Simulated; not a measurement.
**CeAl4Si2Ir: parallel and opposed starts**

Aim: find out whether CeAl4Si2Ir carries moments, and which collinear order costs least.

Program: an electronic-structure code. Level of theory: PBE with U = 6 eV on Ce f; plane-wave spin-polarised DFT, collinear, default PAW files, self-consistent single point. Results are calculated unless marked as measured.

**Measured values to reproduce.**

For CeIrAl4Si2, tetragonal KCu4S3 type (ground flux-grown single crystals, 3.2 K), “Magnetic structure of the antiferromagnetic Kondo lattice compounds CeRhAl4Si2 and CeIrAl4Si2” (2015, arxiv:1503.06860) gives, by neutron powder diffraction, magnetic Rietveld: moment (ordered moment per Ce) 1.41 ± 0.03 μB.

In doubt: a part-filled 4f shell, where there is one, can sit in one of many states, so energies may not be the lowest and differences between runs may mislead.

## (1) Starting point

The structure is tetragonal, space group P4/mmm (No. 123). Conventional cell: a = 4.264 Å, b = 4.264 Å, c = 7.915 Å, α = 90.00°, β = 90.00°, γ = 90.00°. Nearest to Ce lie 8 Si at 3.22 Å and 8 Al at 3.37 Å. Nearest to Al lie 2 Ir at 2.52 Å and 2 Si at 2.59 Å and 5 Al at 2.70 to 3.02 Å and 2 Ce at 3.37 Å. Nearest to Si lie 1 Si at 2.27 Å and 4 Al at 2.59 Å and 4 Ce at 3.22 Å. Ir has 8 Al at 2.52 Å nearest. Farther neighbours are not listed.

## (2) Run 1 (ferro +)

The first start has every moment pointing the same way.

The input, input.yaml:

```yaml
crystal:
  lattice:
    - [4.264056, 0.0, 0.0]
    - [0.0, 4.264056, 0.0]
    - [0.0, 0.0, 7.915248]
  atoms:
    - { symbol: Ce, position: [0.0, 0.0, 0.5], spin: 1.0 }
    - { symbol: Al, position: [0.0, 0.5, 0.829395] }
    - { symbol: Al, position: [0.5, 0.0, 0.829395] }
    - { symbol: Al, position: [0.0, 0.5, 0.170605] }
    - { symbol: Al, position: [0.5, 0.0, 0.170605] }
    - { symbol: Si, position: [0.5, 0.5, 0.643508] }
    - { symbol: Si, position: [0.5, 0.5, 0.356492] }
    - { symbol: Ir, position: [0.0, 0.0, 0.0] }
magnetization:
  spin_polarized: true
kpoints:
  mp_grid: { grid: [10, 10, 6] }
hamiltonian:
  xc: pbe
  hubbard: { sites: [{ species: Ce, l: f, u_eff: 6.0 }] }
scf:
  occupations: { method: fermi_dirac, width: 0.1 }
checkpoint:
  write: ground.run
  compress: false
  write_wavefunctions: false
  write_every: 100000
```

On the command line:

```console
$ dft run input.yaml --threads 4 --pin off --max-ram 8192MiB --backend cpu --events-out ev --progress --plain --runs-dir out
```

Numbers of over 12 decimals in the logs are rounded to 6 here.

Log:

```text
Ce: projections on atomic orbitals take those of the free atom [Kr 4d10] 4f1 5s2 5p6 5d1 6s2, of charge +0.00 (hamiltonian.pseudopotentials.projection_atoms); the dataset's partial waves leave at most 1.4e-5 of an orbital's norm unspanned inside its sphere
Al: projections on atomic orbitals take those of the free atom [Ne] 3s2 3p1, of charge +0.00 (hamiltonian.pseudopotentials.projection_atoms); the dataset's partial waves leave at most 3.3e-8 of an orbital's norm unspanned inside its sphere
Si: projections on atomic orbitals take those of the free atom [Ne] 3s2 3p2, of charge +0.00 (hamiltonian.pseudopotentials.projection_atoms); the dataset's partial waves leave at most 6.1e-8 of an orbital's norm unspanned inside its sphere
Ir: projections on atomic orbitals take those of the free atom [Kr 4d10 4f14] 5s2 5p6 5d7 6s2, of charge +0.00 (hamiltonian.pseudopotentials.projection_atoms); the dataset's partial waves leave at most 8.4e-5 of an orbital's norm unspanned inside its sphere
band count auto-derived: 35 (N_el = 49.0; filled up to band 25; 33 by the electrons, moments and atoms)
Engine: dft, aarch64-unknown-linux-gnu
Pseudopotentials: kind: paw
Pseudopotential: Ce, paw, valence charge 12, recommended cutoff 420 eV (normal), Ce.paw
Pseudopotential: Al, paw, valence charge 3, recommended cutoff 420 eV (normal), Al.paw
Pseudopotential: Si, paw, valence charge 4, recommended cutoff 420 eV (normal), Si.paw
Pseudopotential: Ir, paw, valence charge 17, recommended cutoff 420 eV (normal), Ir.paw
Functional definition: PBE
  parameter kappa = 0.804
  parameter beta = 0.066725
  exchange = pbe_x(kappa = kappa, mu = beta*pi^2/3)
  correlation = pbe_c(beta = beta)
Crystal: 8 atoms, lattice volume = 143.916 Å³
Basis set: ecut = 420 eV, 2787 PW (Γ)
Bands: 44, of which v1, the nominal top of the filled ones, is band 25 counted from 1 (24 counted from 0)
Symmetry: 16 space group operations
Space group: P4/mmm (ITA 123), of the structure as read, at distance tolerance 5.2e-5 Å
Magnetic group: BNS 123.339 (UNI 999), of the structure as read, at distance tolerance 5.2e-5 Å
k-points: 84 of 600
Non-local potential: Ce, projectors of the file, l = 0: 3, l = 1: 2, l = 2: 2, l = 3: 3
Non-local potential: Al, projectors of the file, l = 0: 2, l = 1: 2, l = 2: 1
Non-local potential: Si, projectors of the file, l = 0: 2, l = 1: 2, l = 2: 2
Non-local potential: Ir, projectors of the file, l = 0: 3, l = 1: 2, l = 2: 2, l = 3: 1
PAW form: soft (Blöchl's): semilocal exchange-correlation on the pseudo side does not see the compensation charge
PAW one-centre angular grid: Ce, 590 points (default); XC on 64 Gauss nodes
PAW one-centre angular grid: Al, 110 points (default); XC on 64 Gauss nodes
PAW one-centre angular grid: Si, 110 points (default); XC on 64 Gauss nodes
PAW one-centre angular grid: Ir, 590 points (default); XC on 64 Gauss nodes
Initial density: superposition of atomic densities (chi_scale 0.1, normalization cell, long waves kept (reshape's long-wave potential 0.16 eV rms))
Initial wavefunctions: pseudopotential atomic-orbital guess
Functional: x = pbe(κ = 0.804, μ = 0.219515), c = pbe(β = 0.066725)
SCF iter   1: F=—  HF=-21939.241639 eV  |F-HF|=—  |Δ(HF+E_count)|=         —  Δρ=5.70e-2 (↑3.21e-2 ↓5.70e-2)  dr2=1.61e1  dr2_m=5.31e-1  M=0.972 μB ∫|m|=1.064 μB  β_m=0.30  ethr=3.10e-3  ⟨swp⟩=6.0  Hψ=33340  notcnv=0  defer=262
preconditioner: auto → Kerker (q_TF=auto, 2.280 Å⁻¹)  [metal: Δε(μ)=0.003 eV  Ē_g=9.400 eV  σ=0.100 eV  W_gap=0.01  n_scr=36 (ndim 8)  ℏωp=19.3 eV  f_vac=0.001  D(μ)=3.50/eV (n_scr^D=20)]
spin=Collinear: Kerker preconditioning applied to the charge; magnetization (m = ρ↑ − ρ↓) channel mixes plain (no charge-response kernel on spin).
SCF iter   2: F=—  HF=-21937.661386 eV  |F-HF|=—  |Δ(HF+E_count)|=    1.58e0  Δρ=3.83e-2 (↑1.83e-2 ↓3.83e-2)  dr2=4.95e0  dr2_m=2.80e-1  M=0.985 μB ∫|m|=1.059 μB  β_m=0.46  ethr=3.10e-3  ⟨swp⟩=2.9  Hψ=14345  notcnv=0
SCF iter   3: F=—  HF=-21936.870386 eV  |F-HF|=—  |Δ(HF+E_count)|=   7.91e-1  Δρ=1.41e-2 (↑8.28e-3 ↓1.41e-2)  dr2=1.08e0  dr2_m=3.93e-2  M=0.980 μB ∫|m|=1.067 μB  β_m=0.57  ethr=3.10e-3  ⟨swp⟩=3.7  Hψ=16260  notcnv=0  defer=1
SCF iter   4: F=—  HF=-21936.671673 eV  |F-HF|=—  |Δ(HF+E_count)|=   1.99e-1  Δρ=3.17e-3 (↑2.64e-3 ↓3.17e-3)  dr2=1.06e-1  dr2_m=6.75e-4  M=0.971 μB ∫|m|=1.069 μB  β_m=0.78  ethr=2.21e-3  ⟨swp⟩=3.3  Hψ=13752  notcnv=0
SCF iter   5: F=—  HF=-21936.663714 eV  |F-HF|=—  |Δ(HF+E_count)|=   7.96e-3  Δρ=9.14e-4 (↑7.93e-4 ↓9.14e-4)  dr2=1.17e-2  dr2_m=4.68e-5  M=0.988 μB ∫|m|=1.072 μB  β_m=0.89  ethr=2.17e-4  ⟨swp⟩=2.6  Hψ=11402  notcnv=0  defer=1
SCF iter   6: F=—  HF=-21936.665993 eV  |F-HF|=—  |Δ(HF+E_count)|=   2.28e-3  Δρ=2.90e-4 (↑2.90e-4 ↓2.78e-4)  dr2=1.09e-3  dr2_m=4.03e-6  M=1.000 μB ∫|m|=1.075 μB  β_m=0.95  ethr=2.39e-5  ⟨swp⟩=2.7  Hψ=11852  notcnv=0
SCF iter   7: F=—  HF=-21936.666643 eV  |F-HF|=—  |Δ(HF+E_count)|=   6.50e-4  Δρ=8.33e-5 (↑8.33e-5 ↓7.40e-5)  dr2=4.85e-5  dr2_m=7.10e-7  M=1.007 μB ∫|m|=1.077 μB  β_m=0.92  ethr=2.23e-6  ⟨swp⟩=2.5  Hψ=10865  notcnv=0
SCF iter   8: F=—  HF=-21936.666678 eV  |F-HF|=—  |Δ(HF+E_count)|=   3.50e-5  Δρ=3.83e-5 (↑3.83e-5 ↓3.12e-5)  dr2=6.51e-6  dr2_m=5.46e-8  M=1.008 μB ∫|m|=1.078 μB  β_m=0.96  ethr=9.89e-8  ⟨swp⟩=2.0  Hψ=11405  notcnv=0
Symmetry: 8 space group operations
k-points: 144 of 600
Initial density: handed on by an earlier stage of this run
SCF iter   1: F=—  HF=-21936.682514 eV  |F-HF|=—  |Δ(HF+E_count)|=         —  Δρ=1.10e-2 (↑1.10e-2 ↓4.68e-4)  dr2=3.43e-2  dr2_m=4.28e-2  M=1.001 μB ∫|m|=1.092 μB  ethr=2.04e-6  ⟨swp⟩=8.6  Hψ=74493  notcnv=0  defer=855
iteration 1: the SCF starts in the orbital order of the open f shells that the search before it chose, by its bands or by converging an SCF in each of two, with that order's moments; the next order that was found lies 12 meV higher
preconditioner: auto → Kerker (q_TF=auto, 2.280 Å⁻¹)  [metal: Δε(μ)=0.010 eV  Ē_g=9.320 eV  σ=0.100 eV  W_gap=0.03  n_scr=36 (ndim 8)  ℏωp=19.3 eV  f_vac=0.001  D(μ)=2.33/eV (n_scr^D=16)]
spin=Collinear: Kerker preconditioning applied to the charge; magnetization (m = ρ↑ − ρ↓) channel mixes plain (no charge-response kernel on spin).
SCF iter   2: F=—  HF=-21936.688108 eV  |F-HF|=—  |Δ(HF+E_count)|=         —  Δρ=6.36e-4 (↑2.84e-4 ↓6.36e-4)  dr2=1.06e-3  dr2_m=1.60e-4  M=1.001 μB ∫|m|=1.105 μB  β_m=0.30  ethr=2.04e-6  ⟨swp⟩=4.0  Hψ=38441  notcnv=1  defer=2
Mixer restart at iter 2: flushing history
SCF iter   3: F=—  HF=-21936.688150 eV  |F-HF|=—  |Δ(HF+E_count)|=   4.22e-5  Δρ=4.70e-4 (↑1.92e-4 ↓4.70e-4)  dr2=5.10e-4  dr2_m=8.97e-5  M=1.000 μB ∫|m|=1.106 μB  β_m=0.63  ethr=2.04e-6  ⟨swp⟩=1.0  Hψ=12724  notcnv=0
SCF iter   4: F=—  HF=-21936.688239 eV  |F-HF|=—  |Δ(HF+E_count)|=   8.90e-5  Δρ=8.04e-5 (↑4.86e-5 ↓8.04e-5)  dr2=4.36e-5  dr2_m=2.28e-6  M=1.000 μB ∫|m|=1.108 μB  β_m=0.62  ethr=1.04e-6  ⟨swp⟩=2.0  Hψ=16977  notcnv=0
SCF iter   5: F=—  HF=-21936.688239 eV  |F-HF|=—  |Δ(HF+E_count)|=   2.53e-7  Δρ=1.93e-5 (↑1.66e-5 ↓1.93e-5)  dr2=2.72e-6  dr2_m=1.05e-7  M=1.000 μB ∫|m|=1.108 μB  β_m=0.72  ethr=8.90e-8  ⟨swp⟩=2.4  Hψ=18495  notcnv=0
SCF iter   6: F=—  HF=-21936.688240 eV  |F-HF|=—  |Δ(HF+E_count)|=   3.34e-7  Δρ=7.48e-6 (↑6.49e-6 ↓7.48e-6)  dr2=3.89e-7  dr2_m=1.36e-8  M=1.000 μB ∫|m|=1.108 μB  β_m=0.86  ethr=5.56e-9  ⟨swp⟩=2.5  Hψ=18635  notcnv=0
SCF iter   7: F=-21936.688240 eV  HF=-21936.688240 eV  |F-HF|=2.69e-8  |Δ(HF+E_count)|=   1.38e-7  Δρ=2.92e-6 (↑2.92e-6 ↓1.56e-6)  dr2=1.84e-8  dr2_m=3.18e-9  M=1.000 μB ∫|m|=1.108 μB  ethr=2.04e-10  ⟨swp⟩=3.4  Hψ=39262  notcnv=0
SCF 1 converged in 7 iterations: F = -21936.688240 eV  dr2 = 1.84e-8
  greatest PAW one-centre occupation: 1.000 electrons in one spin orbital (limit 2), on the Ir atom at site 7 (counted from 0), in its partial waves of l = 0
SCF converged after 15 iterations (8 of them in the search for the orbital order of the open f shells)
Magnetization: 1.0002 μB (25.0001 up, 23.9999 down)
Absolute magnetization: 1.0912 μB (∫|ρ↑−ρ↓|, with the PAW one-centre terms)
Spin contamination: 0.1117 ħ² per cell (⟨S²⟩ above its minimum at these occupations)
Per-site moments (μB) at R_I (Å): [(0.992925, 1.329080), (-0.00111433, 1.041027), (-0.00260525, 1.041027), (-0.00111433, 1.041027), (-0.00260525, 1.041027), (-0.00373027, 0.937119), (-0.00373027, 0.937119), (-0.00231727, 1.041027)]
Free energy (F): -21936.688240 eV
Harris-Foulkes:  -21936.688240 eV  (|F-HF|=2.69e-8)
Internal energy: -21936.613545 eV  (E = F + TS)
E sigma→0 (E₀):  -21936.650893 eV
Entropy (-TS):   -0.074695 eV (-9.337 meV/atom)
Fermi energy:    11.147208 eV
--- Per-component energies (eV) ---
  E_band       = -250.710880
  E_kinetic    = 1169.905208
  E_local      = -3009.626615  (includes V_loc(G=0)·N_el)
  E_nonlocal   = 127.410520
  E_hartree    = 1221.471668
  E_xc         = -763.444985
  E_vxc        = -761.169714  (∫ρ·V_xc dr)
  E_hubbard    = 0.313228  (on-site DFT+U / exact-exchange correction)
  E_vhub       = -2.625515  (the Hubbard potential's part of the band-sum identity)
  E_paw        = -17598.854848  (= ΣΔE_a)
  E_vpaw       = -217.546572  (= ΣTr[D̂ρ^β])
  E_aug_tail   = 0.000074  (compensation charges beyond the density's cutoff)
  E_ewald      = -3083.787794
  E_smearing   = -0.074695  (= −TS)
  E_closure    = 0.000000  (closes the sum)
  Σ components = -21936.688240   (vs F -21936.688240, Δ=0.00e0)
--- Band table (eV; the first three rows and the last of 288) ---
  k-point 0 ↑: bands = [... 21 lower, 9.1148, 9.6789, 9.6914, 10.6895, 11.2843, 11.4939, 11.8108, 12.5743, ... 15 higher]
  k-point 1 ↑: bands = [... 21 lower, 9.5615, 9.5890, 9.9135, 10.8268, 11.5103, 11.6708, 11.7996, 12.5651, ... 15 higher]
  k-point 2 ↑: bands = [... 21 lower, 9.3528, 9.4386, 10.6417, 11.1052, 11.9658, 12.0095, 12.0259, 12.5469, ... 15 higher]
  k-point 143 ↓: bands = [... 21 lower, 8.4316, 8.4604, 8.6659, 12.3071, 12.9710, 13.0266, 14.5392, 14.5461, ... 15 higher]
Occupation matrices written to <dir>
```

Elapsed: 72 s, on 4 threads of Arm Neoverse V1, shared host; peak memory 1.6 GiB.

The column dr2 measures how far the density is from self-consistency, as an energy; F and HF (Harris–Foulkes) agree once it is small.

Site moment by atom:

```
atom  site moment (μB)
 Ce1             0.993
 Al2            -0.001
 Al3            -0.003
 Al4            -0.001
 Al5            -0.003
 Si6            -0.004
 Si7            -0.004
 Ir8            -0.002
```

The run ends ferromagnetic, with moments up to 0.993 μB.

(Part 1 of 2 ends here.)

[Logs and program files are shortened in this print: banners, set-up blocks, solver, clock and traceback lines can be left out without a mark of their own.]

[Logs are printed without paths, hosts, clocks, repeated set-up lines and the standing remarks that a program may print on its own settings, such as how far it seeks lower states.]

[Hosts, paths, dates, database ids (printed as entryN), source tags and the programs' standing remarks are cut or masked in the printed files.]

[Where a cell is said to come from a database of computed structures, the database is the Materials Project.]
